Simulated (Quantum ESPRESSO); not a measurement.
Computed results, one entry a study.

```cif
data_inp
_symmetry_space_group_name_H-M 'F-43m'
_symmetry_Int_Tables_number 216
_cell_length_a 5.8228
_cell_length_b 5.8228
_cell_length_c 5.8228
_cell_angle_alpha 90.000
_cell_angle_beta 90.000
_cell_angle_gamma 90.000
_cell_volume 197.42
loop_
_atom_site_label
_atom_site_type_symbol
_atom_site_symmetry_multiplicity
_atom_site_Wyckoff_symbol
_atom_site_fract_x
_atom_site_fract_y
_atom_site_fract_z
_atom_site_occupancy
In1 In 4 a 0.00000 0.00000 0.00000 1
P1 P 4 d 0.25000 0.25000 0.75000 1
_calc_subject 'InP (F-43m): modes at Γ and the response to a field'
_calc_method 'DFT LDA, scalar-relativistic, plane waves, PseudoDojo norm-conserving pseudopotentials'
_calc_program 'Quantum ESPRESSO 7.5'
_calc_settings_of_one_run 'cutoff 77 Ry, 8×8×8 k-mesh, fixed occupations, response threshold 1.00e-18, field response on, q point (0, 0, 0)'
_calc_notes 'The database entry behind the starting cell differs from later determinations by our own check (0.1 to 0.3 % short, probably kX units). These are harmonic frequencies at zero temperature: anharmonic shifts and linewidths and thermal expansion are left out.'
_calc_space_group_after_relaxation 'F-43m'
_calc_volume_per_atom '24.7 Å³'
_calc_gap_on_the_k_mesh '1.16 eV'
_calc_highest_optical_zone_centre_mode_no_lo_to_term '304.1 cm⁻¹'
_calc_highest_mode_moved_by_the_lo_to_term '337.6 cm⁻¹'
_calc_mean_high_frequency_dielectric_constant '11.5'
_calc_largest_born_charge_in_size_third_of_the_trace '2.46 e'
_calc_mean_static_dielectric_constant '14.2'
_calc_imaginary_optical_modes_at_the_zone_centre_no_q_mesh_in_this_session 'none'
```

Measured cost of this study's runs, whether or not they are used above (LDA, InP, 2 atoms), on shared hosts:

| program | run | k-mesh | cutoff | hardware | runs | wall time |
| --- | --- | --- | --- | --- | --- | --- |
| Quantum ESPRESSO's pw.x | SCF | 6×6×6 | 77 Ry | 4 MPI ranks of Arm Neoverse V1 | 1 | 5.8 s |
| Quantum ESPRESSO's pw.x | cell relaxation | 8×8×8 | 92 Ry | 4 MPI ranks of Arm Neoverse V1 | 7 | 69 s to 1.7 min each |
| Quantum ESPRESSO's pw.x | SCF | 8×8×8 | 77 Ry | 4 MPI ranks of Arm Neoverse V1 | 7 | 15 to 17 s each |
| Quantum ESPRESSO's ph.x | phonons by linear response | 8×8×8 | 77 Ry | 4 MPI ranks of Arm Neoverse V1 | 7 | 6 to 6.6 min each |
| Quantum ESPRESSO's dynmat.x | zone-centre modes, IR and Raman | 8×8×8 | 77 Ry | 1 thread of Arm Neoverse V1 | 8 | 0.45 to 0.46 s each |
| Quantum ESPRESSO's dynmat.x | zone-centre modes, IR and Raman (altered settings) | 8×8×8 | 77 Ry | 1 thread of Arm Neoverse V1 | 1 | 0.45 s |

Each time is that of one step. Some steps read the files of earlier runs, which need not all be listed here.

[Host names and launcher messages were left out of these logs when they were recorded.]

[Logs are printed without paths, hosts, clocks, repeated set-up lines and the standing remarks that a program may print on its own settings, such as how far it seeks lower states.]

[Hosts, paths, dates, database ids (printed as entryN), source tags and the programs' standing remarks are cut or masked in the printed files.]
